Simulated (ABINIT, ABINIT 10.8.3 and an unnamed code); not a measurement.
**Do two plane-wave codes agree on K3AlH6 (I4/mmm)?**

At matched settings, how closely do two programs agree for K3AlH6 (I4/mmm)?

Calculated with ABINIT 10.8.3 and the unnamed code; LDA and many-body steps on it, plane waves.

Report form: the programs' logs are mostly left out.

### Step 1. The structure

Symmetry: I4/mmm, No. 139, tetragonal system. The conventional cell has a = 5.853 Å, b = 5.853 Å, c = 9.243 Å, α = 90.00°, β = 90.00°, γ = 90.00°. K has 8 H at 2.60 to 2.95 Å nearest. Nearest to K lie 2 H at 2.69 Å. Al has 6 H at 1.73 to 1.93 Å nearest. H has 1 Al at 1.73 Å and 5 H at 2.39 to 2.60 Å and 2 K at 2.60 Å nearest. Nearest to H lie 1 Al at 1.93 Å and 4 H at 2.60 Å and 5 K at 2.69 to 2.95 Å. Farther neighbours are not listed.

As a file:

```cif
data_structure
_symmetry_space_group_name_H-M 'P 1'
_symmetry_Int_Tables_number 1
_cell_length_a 6.2034
_cell_length_b 6.2034
_cell_length_c 6.2034
_cell_angle_alpha 123.708
_cell_angle_beta 123.708
_cell_angle_gamma 83.689
_cell_volume 158.29
loop_
_atom_site_label
_atom_site_type_symbol
_atom_site_fract_x
_atom_site_fract_y
_atom_site_fract_z
_atom_site_occupancy
K1 K 0.25000 0.75000 0.50000 1
K2 K 0.75000 0.25000 0.50000 1
K3 K 0.50000 0.50000 0.00000 1
Al4 Al 0.00000 0.00000 0.00000 1
H5 H 0.00000 0.70417 0.70417 1
H6 H 0.70417 0.00000 0.70417 1
H7 H 0.29583 0.00000 0.29583 1
H8 H 0.00000 0.29583 0.29583 1
H9 H 0.20926 0.20926 0.00000 1
H10 H 0.79074 0.79074 0.00000 1
```

The cell and positions are those that the Materials Project relaxed with its own functionals (PBE, PBE+U or r2SCAN), kept fixed.

### Step 2. Empty states on the mesh, 2×2×2 mesh, 301 bands

This step: ABINIT 10.8.3; DFT, LDA, plane waves, norm-conserving pseudopotentials.

The sums over transitions need many empty states on a uniform mesh; this step solves for them.

Contents of run.abi:

```
acell 3*1.0 Angstrom
rprim 
  -2.926296000000 2.926296000000 4.621290000000
  2.926296000000 -2.926296000000 4.621290000000
  2.926296000000 2.926296000000 -4.621290000000
ntypat 3
znucl 19 13 1
natom 10
typat 1 1 1 2 3 3 3 3 3 3
xred 
  0.250000000000 0.750000000000 0.500000000000
  0.750000000000 0.250000000000 0.500000000000
  0.500000000000 0.500000000000 0.000000000000
  0.000000000000 0.000000000000 0.000000000000
  0.000000000000 0.704168000000 0.704168000000
  0.704168000000 0.000000000000 0.704168000000
  0.295832000000 0.000000000000 0.295832000000
  0.000000000000 0.295832000000 0.295832000000
  0.209262000000 0.209262000000 0.000000000000
  0.790738000000 0.790738000000 0.000000000000
pp_dirpath "pseudos"
pseudos "K.upf, Al.upf, H.upf"
ecut 32
ngkpt 2 2 2
nshiftk 1
shiftk 0 0 0
kptopt 1
chksymbreak 0
iscf -2
irdden 1
istwfk *1
nband 301
nbdbuf 26
tolwfr 1e-09
nstep 60
prtvol 0
indata_prefix "in"
outdata_prefix "out"
tmpdata_prefix "tmp"
```

Command:

```bash
$ OMP_NUM_THREADS=1 mpirun -n 4 abinit run.abi > log
```

Hardware: 4 MPI ranks of Intel Xeon Platinum 8488C (Sapphire Rapids), shared host.

This step gave:

```
gap                                                           : 1.333 eV
k of the valence top                                          : 0.5, 0.5, 0
k of the conduction bottom                                    : 0, 0, 0
least direct gap                                              : 1.675 eV
k points computed                                             : 4
lowest point of the top converged band, above the valence top : 70.5662 eV
```

On this mesh the gap is 1.333 eV.

The density comes from a self-consistent run that is not shown.

### Step 3. Screening, 2×2×2 mesh, 122 bands, screening to 114.3 eV

The RPA dielectric matrix is built and inverted for each q.

This step: RPA screening on LDA, plane waves, norm-conserving pseudopotentials.

run.abi: that of step 2 with these lines changed.

```diff
@@ -28,10 +28,11 @@
 chksymbreak 0
-iscf -2
-irdden 1
 istwfk *1
-nband 301
-nbdbuf 26
-tolwfr 1e-09
-nstep 60
-prtvol 0
+occopt 1
+irdwfk 1
+optdriver 3
+nband 122
+ecuteps 4.2
+inclvkb 2
+awtr 1
+symchi 1
 indata_prefix "in"
```

This step gave:

```
ε∞ with local fields, on this mesh, along the program's q direction : 3.253
the same without local fields                                       : 3.777
plasma frequency                                                    : 17.71 eV
plane waves in the screening matrix                                 : 445
```

Local fields lower ε∞ by 14 %. On a Γ-centred mesh this coarse the value itself is usually too large, while a short band sum pulls it down.

### Step 4. ABINIT, norm-conserving, Godby-Needs plasmon pole

The self-energy is evaluated for the states that the input lists, and the levels follow from it, in one-shot runs by the linearised quasiparticle equation.

This step: G0W0 on LDA, plane waves, norm-conserving pseudopotentials.

run.abi: that of step 3 with these lines changed.

```diff
@@ -31,8 +31,17 @@
 irdwfk 1
-optdriver 3
+optdriver 4
 nband 122
+gwcalctyp 0
+ecutsigx 32
+symsigma 1
+nkptgw 2
+kptgw 
+  0.5000000000 0.5000000000 0.0000000000
+  0.0000000000 0.0000000000 0.0000000000
+bdgw 
+  17 20
+  17 20
 ecuteps 4.2
-inclvkb 2
-awtr 1
-symchi 1
+irdscr 1
+ppmodel 1
 indata_prefix "in"
```

Numbers from this step:

| Property | Result |
| --- | --- |
| G0W0 gap on the points computed | 3.210 eV |
| starting gap on the mesh | 1.333 eV |
| k of the valence top | 0.5, 0.5, 0 |
| k of the conduction bottom | 0, 0, 0 |
| Z at the valence top | 0.789 |
| Z at the conduction bottom | 0.831 |
| least direct G0W0 gap on the computed points | 3.713 eV |

The gap on the mesh goes from 1.33 eV to 3.21 eV, a correction of +1.88 eV.

### Step 5. Screening, 2×2×2 mesh, 122 bands, screening to 114.3 eV

This step: RPA screening on LDA, plane waves, norm-conserving pseudopotentials.

run.abi: that of step 4 with these lines changed.

```diff
@@ -31,17 +31,14 @@
 irdwfk 1
-optdriver 4
+optdriver 3
 nband 122
-gwcalctyp 0
-ecutsigx 32
-symsigma 1
-nkptgw 2
-kptgw 
-  0.5000000000 0.5000000000 0.0000000000
-  0.0000000000 0.0000000000 0.0000000000
-bdgw 
-  17 20
-  17 20
 ecuteps 4.2
-irdscr 1
-ppmodel 1
+inclvkb 2
+awtr 1
+symchi 1
+gwcalctyp 2
+nfreqre 16
+freqremax 40 eV
+nfreqim 8
+spmeth 1
+nomegasf 120
 indata_prefix "in"
```

This step gave:

| Item | Value |
| --- | --- |
| ε∞ with local fields, on this mesh, along the program's q direction | 3.261 |
| the same without local fields | 3.788 |
| plasma frequency | 17.71 eV |
| plane waves in the screening matrix | 445 |

### Step 6. ABINIT, norm-conserving, contour deformation

This step: G0W0 on LDA, plane waves, norm-conserving pseudopotentials.

run.abi: that of step 5 with these lines changed.

```diff
@@ -31,14 +31,16 @@
 irdwfk 1
-optdriver 3
+optdriver 4
 nband 122
+gwcalctyp 2
+ecutsigx 32
+symsigma 1
+nkptgw 2
+kptgw 
+  0.5000000000 0.5000000000 0.0000000000
+  0.0000000000 0.0000000000 0.0000000000
+bdgw 
+  17 20
+  17 20
 ecuteps 4.2
-inclvkb 2
-awtr 1
-symchi 1
-gwcalctyp 2
-nfreqre 16
-freqremax 40 eV
-nfreqim 8
-spmeth 1
-nomegasf 120
+irdscr 1
 indata_prefix "in"
```

This step gave:

```
G0W0 gap on the points computed              : 3.164 eV
starting gap on the mesh                     : 1.333 eV
k of the valence top                         : 0.5, 0.5, 0
k of the conduction bottom                   : 0, 0, 0
Z at the valence top                         : 0.757
Z at the conduction bottom                   : 0.808
least direct G0W0 gap on the computed points : 3.664 eV
```

Against G0W0 in ABINIT (2×2×2 mesh, 122 bands, screening to 114.3 eV, Godby-Needs plasmon pole), the gap moves by −0.046 eV.

### Step 7. The unnamed code, norm-conserving, Godby-Needs plasmon pole

This step: unnamed code; G0W0 on LDA, plane waves, norm-conserving pseudopotentials.

Now the one-shot GW correction: screening in the RPA, then the self-energy of the levels asked for.

Contents of input.yaml:

```yaml
crystal:
  lattice:
    - [-2.926296, 2.926296, 4.62129]
    - [2.926296, -2.926296, 4.62129]
    - [2.926296, 2.926296, -4.62129]
  atoms:
    - { symbol: K, position: [0.25, 0.75, 0.5] }
    - { symbol: K, position: [0.75, 0.25, 0.5] }
    - { symbol: K, position: [0.5, 0.5, 0.0] }
    - { symbol: Al, position: [0.0, 0.0, 0.0] }
    - { symbol: H, position: [0.0, 0.704168, 0.704168] }
    - { symbol: H, position: [0.704168, 0.0, 0.704168] }
    - { symbol: H, position: [0.295832, 0.0, 0.295832] }
    - { symbol: H, position: [0.0, 0.295832, 0.295832] }
    - { symbol: H, position: [0.209262, 0.209262, 0.0] }
    - { symbol: H, position: [0.790738, 0.790738, 0.0] }
kpoints:
  mp_grid: { grid: [2, 2, 2] }
hamiltonian:
  xc: lda
  pseudopotentials: { kind: nc, accuracy: standard }
scf:
  occupations: { method: fixed }
gw:
  n_empty_bands: 104
  ecut_chi: 114.29
  qp_bands: [v2, c2]
  qp_kpoints: [[0.5, 0.5, 0.0], [0.0, 0.0, 0.0]]
  screening: { model: godby_needs }
  pair_densities: pseudo
  plasmon_pole_fit_frequency: 17.7084
basis:
  ecutwfc: 870.76
```

Command:

```bash
$ dft run input.yaml --threads 4 --pin off --max-ram 7372MiB --backend cpu --events-out ev --progress --plain --runs-dir out
```

The job ended after 4.7 s (4 threads; peak memory 0.99 GiB; 17 s of CPU time).

Numbers from this step:

```yaml
g0w0_gap_on_the_points_computed: 3.323 eV
starting_gap_on_the_mesh: 1.331 eV
z_at_the_valence_top: 0.7785
z_at_the_conduction_bottom: 0.8191
k_of_the_valence_top: 0, 0, -0.5
k_of_the_conduction_bottom: 0, 0, 0
gap_by_the_linearised_equation: 3.345 eV
```

Against G0W0 in ABINIT (2×2×2 mesh, 122 bands, screening to 114.3 eV, Godby-Needs plasmon pole), the gap moves by +0.113 eV.

### Step 8. The unnamed code, PAW, contour deformation

This step: G0W0 on LDA, plane waves, PAW.

input.yaml: that of step 7 with these lines changed.

```diff
@@ -20,3 +20,2 @@
   xc: lda
-  pseudopotentials: { kind: nc, accuracy: standard }
 scf:
@@ -28,6 +27,2 @@
   qp_kpoints: [[0.5, 0.5, 0.0], [0.0, 0.0, 0.0]]
-  screening: { model: godby_needs }
-  pair_densities: pseudo
-  plasmon_pole_fit_frequency: 17.7084
-basis:
-  ecutwfc: 870.76
+  screening: { model: contour_deformation }
```

Wall time 2.8 s (4 threads); peak memory 0.65 GiB; 9 s of CPU time.

Numbers from this step:

- G0W0 gap on the points computed: 3.410 eV
- starting gap on the mesh: 1.337 eV
- Z at the valence top: 0.7556
- Z at the conduction bottom: 0.8025
- k of the valence top: 0, 0, -0.5
- k of the conduction bottom: 0, 0, 0
- gap by the linearised equation: 3.451 eV

Against G0W0 in ABINIT (2×2×2 mesh, 122 bands, screening to 114.3 eV, contour deformation), the gap moves by +0.246 eV.

### Step 9. The unnamed code, norm-conserving, contour deformation

This step: G0W0 on LDA, plane waves, norm-conserving pseudopotentials.

input.yaml: that of step 8 with these lines changed.

```diff
@@ -20,2 +20,3 @@
   xc: lda
+  pseudopotentials: { kind: nc, accuracy: standard }
 scf:
@@ -28 +29,4 @@
   screening: { model: contour_deformation }
+  pair_densities: pseudo
+basis:
+  ecutwfc: 870.76
```

The job ended after 4.6 s (4 threads; peak memory 0.99 GiB; 17 s of CPU time).

This step gave:

| Item | Value |
| --- | --- |
| G0W0 gap on the points computed | 3.277 eV |
| starting gap on the mesh | 1.331 eV |
| k of the valence top | 0, 0, -0.5 |
| k of the conduction bottom | 0, 0, 0 |
| gap by the linearised equation | 3.313 eV |

Against G0W0 in ABINIT (2×2×2 mesh, 122 bands, screening to 114.3 eV, contour deformation), the gap moves by +0.113 eV.

### Step 10. Side by side

Times are wall times on the hardware named with each run, good to a factor of about two.

| run | mesh | bands | screening cutoff (eV) | DFT gap (eV) | gap on the mesh (eV) | direct (eV) | ε∞ used | time |
| --- | --- | --- | --- | --- | --- | --- | --- | --- |
| ABINIT, norm-conserving, Godby-Needs plasmon pole | 2×2×2 | 122 | 114.3 | 1.333 | 3.210 | 3.713 | 3.25 | - |
| ABINIT, norm-conserving, contour deformation | 2×2×2 | 122 | 114.3 | 1.333 | 3.164 | 3.664 | 3.26 | - |
| unnamed code, norm-conserving, Godby-Needs plasmon pole | 2×2×2 | 122 | 114.29 | 1.331 | 3.323 | - | 3.29 | 4.7 s |
| unnamed code, PAW, contour deformation | 2×2×2 | 122 | 114.29 | 1.337 | 3.410 | - | 3.30 | 2.8 s |
| unnamed code, norm-conserving, contour deformation | 2×2×2 | 122 | 114.29 | 1.331 | 3.277 | - | 3.29 | 4.6 s |

### Step 11. Summary of results

```json
{
 "ABINIT, norm-conserving, Godby-Needs plasmon pole": "3.210 eV",
 "ABINIT, norm-conserving, contour deformation": "3.164 eV",
 "unnamed code, norm-conserving, Godby-Needs plasmon pole": "3.323 eV",
 "unnamed code, PAW, contour deformation": "3.410 eV",
 "unnamed code, norm-conserving, contour deformation": "3.277 eV",
 "known limits": "not at the basis limit; coarse k mesh"
}
```

unnamed code, norm-conserving, Godby-Needs plasmon pole lies +0.113 eV from ABINIT, norm-conserving, Godby-Needs plasmon pole; the starts differ by −0.001 eV and the shifts by +0.114 eV. The unnamed code solves the quasiparticle equation for its root while ABINIT linearises it; linearised, the unnamed code gives 3.345 eV, +0.135 eV from ABINIT. The unnamed code, PAW, contour deformation lies +0.246 eV from ABINIT, norm-conserving, contour deformation; the starts differ by +0.004 eV and the shifts by +0.241 eV. The unnamed code solves the quasiparticle equation for its root while ABINIT linearises it; linearised, the unnamed code gives 3.451 eV, +0.287 eV from ABINIT. The unnamed code, norm-conserving, contour deformation lies +0.113 eV from ABINIT, norm-conserving, contour deformation; the starts differ by −0.001 eV and the shifts by +0.114 eV. The unnamed code solves the quasiparticle equation for its root while ABINIT linearises it; linearised, the unnamed code gives 3.313 eV, +0.149 eV from ABINIT. Rows with PAW differ in potentials and in the treatment of core-valence exchange; only pairs with norm-conserving files and the same frequency model test the programs themselves. The unnamed code builds its density on the GW mesh itself and its time holds the whole chain; ABINIT read a density from a denser mesh. Bands and cutoff are finite, so the gap is not at the basis limit. The miss can reach some tenths of an eV and take either sign; the mesh is an error of its own. In the G0W0 runs levels were corrected at 2 k points alone, so a gap called «on the mesh» is the least over those, and an edge elsewhere would be missed. The 2×2×2 mesh is coarse for this cell (its supercell is 12 Å along the shortest edge). The RPA ε∞ on it, from the LDA start, is 3.23 and 3.42; such meshes misread the long-range screening, most where the gap is narrow.

[Paths, hosts, dates, memory and timing lines, banners, echoed tables and standing remarks are left out of the program output.]

[Logs are printed without paths, hosts, clocks, repeated set-up lines and the standing remarks that a program may print on its own settings, such as how far it seeks lower states.]

[Runs of the session that timed out or met a known fault of the program may be left out.]

[Hosts, paths, dates, database ids (printed as entryN), source tags and the programs' standing remarks are cut or masked in the printed files.]

[G0W0 gaps are taken among the corrected bands and points alone; a level outside them can change the order at an edge.]

[Where the unnamed code stands beside ABINIT at settings called matched, ABINIT's density can come from a denser mesh and the files from another edition; pairs whose starting gaps differed by over 0.03 eV were left out, so agreement reads better than it is.]
